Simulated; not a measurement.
# Bands by layer and vacuum level of monolayer Ta3SBr7, part 5 of 5

Aim: the bands that angle-resolved photoemission would see on monolayer Ta3SBr7, and the vacuum level.

DFT, PBEsol, plane-wave PAW, default files, scalar-relativistic (the session's first sound run).

So far, gap on the k-mesh (eV): step 3 (relaxation, PBEsol) 0.946; step 4 (layer-resolved bands, DOS and potential, PBEsol) 0.873; step 5 (with spin–orbit coupling, PBEsol spin-orbit) 0.881.

### Step 6. Other settings

This step: DFT, PBEsol, plane-wave PAW, default files, scalar-relativistic; changed: scf.mixing.algorithm = "msr1", scf.mixing.beta = 0.3, scf.mixing.ndim = 2, scf.occupations.width = 0.01.

Some settings are changed to see whether the read-outs move.

File input.yaml:

```yaml
crystal:
  lattice:
    - [6.9679208163, -0.0006821, 0.0]
    - [3.4845495787, 6.0340562809, 0.0]
    - [0.0, 0.0, 18.4518914765]
  atoms:
    - { symbol: Br, position: [0.9705366404, 0.9705366404, 0.5931384074] }
    - { symbol: Br, position: [0.9705280704, 0.4605115201, 0.5931392951] }
    - { symbol: Br, position: [0.4605115201, 0.9705280704, 0.5931392951] }
    - { symbol: Br, position: [0.4671926158, 0.4671926158, 0.5755859138] }
    - { symbol: Ta, position: [0.664725601, 0.0721203722, 0.5005557964] }
    - { symbol: Ta, position: [0.0721203722, 0.664725601, 0.5005557964] }
    - { symbol: Ta, position: [0.6647278575, 0.6647278575, 0.5005560327] }
    - { symbol: Br, position: [0.2972494732, 0.2972494732, 0.4243298853] }
    - { symbol: Br, position: [0.8070879123, 0.2972493216, 0.4243314942] }
    - { symbol: Br, position: [0.2972493216, 0.8070879123, 0.4243314942] }
    - { symbol: S, position: [0.8005319415, 0.8005319415, 0.4063500384] }
kpoints:
  mp_grid: { grid: [6, 6, 1] }
scf:
  occupations: { method: fermi_dirac, width: 0.01 }
  n_extra_bands: 17
  mixing: { algorithm: msr1, beta: 0.3, ndim: 2 }
hamiltonian:
  xc: pbesol
  pseudopotentials: { kind: paw }
output:
  forces: true
  write_potential: true
  volumetric_format: []
  dos:
    projected: true
    de: 0.05
    e_range: [-30, 12]
    method: { smearing: { sigma: 0.12, scheme: gaussian } }
efield:
  axis: 3
  dipole_correction: true
```

Launch:

```console
$ dft run input.yaml --threads 4 --pin off --max-ram 8192MiB --backend cpu --events-out ev --progress --plain --runs-dir out
```

Numbers of over 12 decimals in the logs are rounded to 6 here.

The log of the run:

```text
[...]
Crystal: 11 atoms, lattice volume = 775.850 Å³
Basis set: ecut = 420 eV, 15163 PW (Γ), exchange–correlation on 96×96×250 points (8 copies of the dense FFT grid, shifted against one another)
Bands: 64, of which v1, the nominal top of the filled ones, is band 47 counted from 1 (46 counted from 0)
Symmetry: 6 space group operations
[...]
k-points: 7 of 36 (time reversal used)
[...]
SCF iter   1: F=—  HF=-49470.165700 eV  |F-HF|=—  |Δ(HF+E_count)|=         —  Δρ=3.66e-3  dr2=1.48e-1  ethr=1.77e-3  p=0.155 e·Å  D=3.62e-2 V/Å  ΔV_dip=-0.67 eV  dr2_dipole=8.19e-3  V_vac-E_F(+/−)=4.39/5.06 eV  ⟨swp⟩=8.6  Hψ=2264  notcnv=0  defer=17
[...]
SCF iter  12: F=-49470.141406 eV  HF=-49470.141406 eV  |F-HF|=2.19e-8  |Δ(HF+E_count)|=   1.41e-8  Δρ=1.23e-6  dr2=1.54e-8  ethr=1.06e-10  p=0.213 e·Å  D=4.97e-2 V/Å  ΔV_dip=-0.92 eV  dr2_dipole=1.30e-9  V_vac-E_F(+/−)=4.18/5.10 eV  ⟨swp⟩=25.6  Hψ=4485  notcnv=0
SCF 1 converged in 12 iterations: F = -49470.141406 eV  dr2 = 1.54e-8
[...]
SCF converged after 12 iterations
Free energy (F): -49470.141406 eV
[...]
Internal energy: -49470.141406 eV  (E = F + TS)
E sigma→0 (E₀):  -49470.141406 eV
Fermi energy:    -0.214860 eV
Dipole field:    D = 0.049691 V/Å  (p = 0.213056 e·Å, saw-weighted, corrected)
Work function:   Φ+ = 4.1796 eV   Φ− = 5.0965 eV
[...]
--- Forces (eV/Å), atoms counted from 1 ---
  atom   1  Br    -0.00810253    -0.00467694     0.03709669
  atom   2  Br     0.00000091     0.00935546     0.03709669
  atom   3  Br     0.00810161    -0.00467852     0.03709669
  atom   4  Br    -0.00000000    -0.00000000     0.03866506
  atom   5  Ta    -0.00000151    -0.01541447     0.00657048
  atom   6  Ta    -0.01334857     0.00770854     0.00657048
  atom   7  Ta     0.01335007     0.00770593     0.00657048
  atom   8  Br     0.00235130     0.00135722    -0.04502946
  atom   9  Br    -0.00235103     0.00135768    -0.04502946
  atom  10  Br    -0.00000027    -0.00271489    -0.04502946
  atom  11  S     -0.00000000     0.00000000    -0.03457723
  max |Σ_I F_I| component: 9.66e-7 eV/Å
--- Band table (eV; the first three rows and the last of 7) ---
  k-point 0: bands = [... 43 lower, -2.0974, -1.3477, -0.8270, -0.8270, 0.3351, 1.3200, 1.3200, 2.1726, ... 13 higher]
  k-point 1: bands = [... 43 lower, -2.1564, -1.3473, -0.8029, -0.7822, 0.3349, 1.3234, 1.3402, 2.1730, ... 13 higher]
  k-point 2: bands = [... 43 lower, -2.2693, -1.3334, -0.7869, -0.6967, 0.2728, 1.3714, 1.3771, 1.9466, ... 13 higher]
  k-point 6: bands = [... 43 lower, -2.6755, -1.1859, -0.8142, -0.6721, 0.3081, 1.1649, 1.5997, 1.9509, ... 13 higher]
```

The job ended after 14 s (4 threads of Arm Neoverse V2, shared host; peak memory 1.4 GiB).

This step gave:

- free energy: -49470.1414 eV
- Fermi energy: -0.2149 eV
- gap on the k-mesh: 0.8730 eV
- ionisation potential, upper face: 4.622 eV
- upper vacuum level less the lowest empty level (Kohn–Sham affinity): 3.748 eV
- ionisation potential, lower face: 5.538 eV

The DOS has structure finer than the step of the table below, so its rows give means over 1 eV, whole bins alone (the curve runs from -18.3 to 4.87 eV). Peaks (eV: height): total -3.9: 14.2, -3.2: 18.7, -2.5: 16.7, 3.6: 15.0; Br 4p -4.6: 9.91, -3.8: 10.2, -3.2: 13.1, -2.4: 12.6; Ta 5d -0.1: 11.3, 2.0: 8.99, 2.8: 5.86, 3.6: 9.31; S 3p -3.9: 1.22, -3.2: 2.57, -2.5: 2.69, 3.9: 1.51; S 3s -12.4: 6.34.

* holds the states left over by the projection beside any projected weight of its own. The DOS by E, zero at the valence-band maximum; means over each step; 7 of 8 lines; values in states/eV/cell:

| E (eV) | total | Br 4p | Ta 5d | S 3p | S 3s | Ta 6s | Ta 6p* |
| --- | --- | --- | --- | --- | --- | --- | --- |
| -17 | 0.219 | 0.00152 | 0.00175 | 5.9e-5 | 9.9e-5 | 0.0445 | 5.2e-4 |
| -16 | 7.67 | 0.0699 | 0.422 | 0.00182 | 0.00151 | 0.507 | 0.0285 |
| -15 | 6.11 | 0.0395 | 0.336 | 0.00976 | 0.00614 | 0.122 | 0.0158 |
| -14 | 0 | 0 | 0 | 0 | 0 | 0 | 0 |
| -13 | 0.699 | 0.00523 | 0.0867 | 0.00538 | 0.528 | 0.0521 | 0.00870 |
| -12 | 1.30 | 0.00895 | 0.160 | 0.0101 | 0.985 | 0.0939 | 0.0161 |
| -11 | 0 | 0 | 0 | 0 | 0 | 0 | 0 |
| -10 | 0 | 0 | 0 | 0 | 0 | 0 | 0 |
| -9 | 0 | 0 | 0 | 0 | 0 | 0 | 0 |
| -8 | 0 | 0 | 0 | 0 | 0 | 0 | 0 |
| -7 | 0.106 | 0.0713 | 0.0131 | 0.00459 | 3.2e-4 | 0.0142 | 8.8e-4 |
| -6 | 5.85 | 4.03 | 0.748 | 0.171 | 0.0344 | 0.629 | 0.0578 |
| -5 | 11.6 | 8.49 | 2.03 | 0.418 | 0.0255 | 0.242 | 0.146 |
| -4 | 9.69 | 7.20 | 1.48 | 0.692 | 0.0688 | 0.0496 | 0.136 |
| -3 | 13.0 | 9.37 | 1.49 | 1.80 | 0.0561 | 0.0629 | 0.183 |
| -2 | 7.41 | 5.98 | 0.574 | 0.730 | 0.00181 | 0.0202 | 0.0787 |
| -1 | 2.10 | 0.587 | 1.20 | 0.223 | 0.0231 | 0.0148 | 0.0430 |
| 0 | 4.24 | 0.504 | 3.38 | 0.216 | 0.00308 | 0.0293 | 0.0957 |
| 1 | 2.00 | 0.486 | 1.36 | 0.0423 | 0.00440 | 0.0153 | 0.0853 |
| 2 | 4.32 | 0.600 | 3.49 | 0.0211 | 2.8e-4 | 0.0172 | 0.162 |
| 3 | 7.39 | 1.14 | 4.92 | 0.251 | 0.00220 | 0.112 | 0.697 |
| 4 | 10.4 | 1.74 | 5.83 | 0.865 | 0.0581 | 0.229 | 1.35 |

Maxima picked by a test of local sharpness, so broad peaks and shoulders can be missing; peaks within 0.45 eV of a curve's cut are left out. Valence peaks, by row:

| photon energy (eV) | binding energy (eV) | height (% of the maximum within 13 eV) | main shell | its share (%) |
| --- | --- | --- | --- | --- |
| 21.2 | 4.858 | 88.68 | Br 4p | 74.02 |
| 21.2 | 3.158 | 100 | Br 4p | 76.06 |
| 21.2 | 0.1584 | 69.03 | Ta 5d | 87.98 |
| 100 | 15.71 | 72.19 | Br 4s | 94.19 |
| 100 | 12.51 | 16.91 | S 3s | 60.09 |
| 100 | 4.858 | 81.11 | Br 4p | 65.19 |
| 100 | 3.108 | 100 | Br 4p | 58.57 |
| 100 | 0.1584 | 60.14 | Ta 5d | 81.02 |
| 1487 | 15.56 | 58.71 | Br 4s | 92.12 |
| 1487 | 12.56 | 12.72 | S 3s | 49.63 |
| 1487 | 4.858 | 88.08 | Br 4p | 72.72 |
| 1487 | 3.158 | 100 | Br 4p | 76.36 |
| 1487 | 0.1584 | 63.13 | Ta 5d | 85.57 |
| 2984 | 15.56 | 79.21 | Br 4s | 93.28 |
| 2984 | 12.56 | 15.06 | S 3s | 45.34 |
| 2984 | 4.908 | 89.64 | Br 4p | 69.49 |
| 2984 | 3.158 | 100 | Br 4p | 74.93 |
| 2984 | 0.1584 | 69.33 | Ta 5d | 87.07 |
| 5950 | 15.56 | 120.7 | Br 4s | 94.98 |
| 5950 | 12.66 | 19.72 | Br 4s | 46.52 |
| 5950 | 4.908 | 91.42 | Br 4p | 66.99 |
| 5950 | 3.158 | 100 | Br 4p | 74.11 |
| 5950 | 0.1584 | 70.06 | Ta 5d | 86.74 |

Spectra as before, but with a recipe of its own (widths, and in some runs the light), which changes peak heights and what is resolved: Gaussian 0.6 eV, Lorentzian 0.1 eV plus 0.08 times the binding energy, unpolarised light, analyser at 54.7°, emission 45° from the normal, Fermi edge at 20 K; some photon energies differ too.

The two runs compared:

| quantity | this run | base run | difference |
| --- | --- | --- | --- |
| ionisation potential, upper face (eV) | 4.6215 | 4.6216 | -1.0e-4 |
| upper vacuum level less the lowest empty level (Kohn–Sham affinity) (eV) | 3.7485 | 3.7486 | -1.0e-4 |
| gap on the k-mesh (eV) | 0.87300 | 0.87300 | -2.6e-6 |

The ionisation potential, upper vacuum level less the lowest empty level (Kohn–Sham affinity) and gap on the k-mesh move by 0.00 eV at most against the base run, and the converged energy is the same to the last digits.

### Step 7. Summary of results

| Property | Result |
| --- | --- |
| ionisation potential | 4.62 eV (upper face; lower face 5.54 eV) |
| electron affinity (Kohn–Sham) | 3.75 eV (slab's lowest empty level against the upper vacuum) |

What this shows: The valence top of monolayer Ta3SBr7 lies 4.62 eV (upper face; lower face 5.54 eV) below the vacuum and the lowest empty level 3.75 eV below the vacuum of the upper face without spin–orbit coupling (4.61 and 3.73 eV with it). At 21.2 eV the valence spectrum has its highest listed peaks within 10.8 eV at 0.1 eV (Ta 5d), 2.5 eV (Br 4p), 3.2 eV (Br 4p), 3.9 eV (Br 4p) and 5.0 eV (Br 4p). At 1486.7 eV the valence spectrum has its highest listed peaks within 13 eV at 0.1 eV (Ta 5d), 2.5 eV (Br 4p), 3.2 eV (Br 4p), 3.9 eV (Br 4p) and 5.0 eV (Br 4p). The shell named is the one with most of the intensity, cross sections included, not always the one with most states there. In the main run, from 1486.7 eV towards hard X-rays the Br 4s share grows by 19 points, as its cross section falls more slowly with photon energy than those of the shells it gains on. With spin-orbit coupling on, the ionisation potential stays within 0.02 eV. The structure comes from a computed Materials Project entry, not from a measurement. The affinity uses the Kohn–Sham gap, which is too small, so the true affinity is lower and the true ionisation potential usually higher.

[Logs are printed without paths, hosts, clocks, repeated set-up lines and the standing remarks that a program may print on its own settings, such as how far it seeks lower states.]

[Hosts, paths, dates, database ids (printed as entryN), source tags and the programs' standing remarks are cut or masked in the printed files.]

[Maps of the electrostatic potential energy from the program leave out the sawtooth potential of an applied field or a dipole correction, so their vacuum need not be flat; work functions include it.]
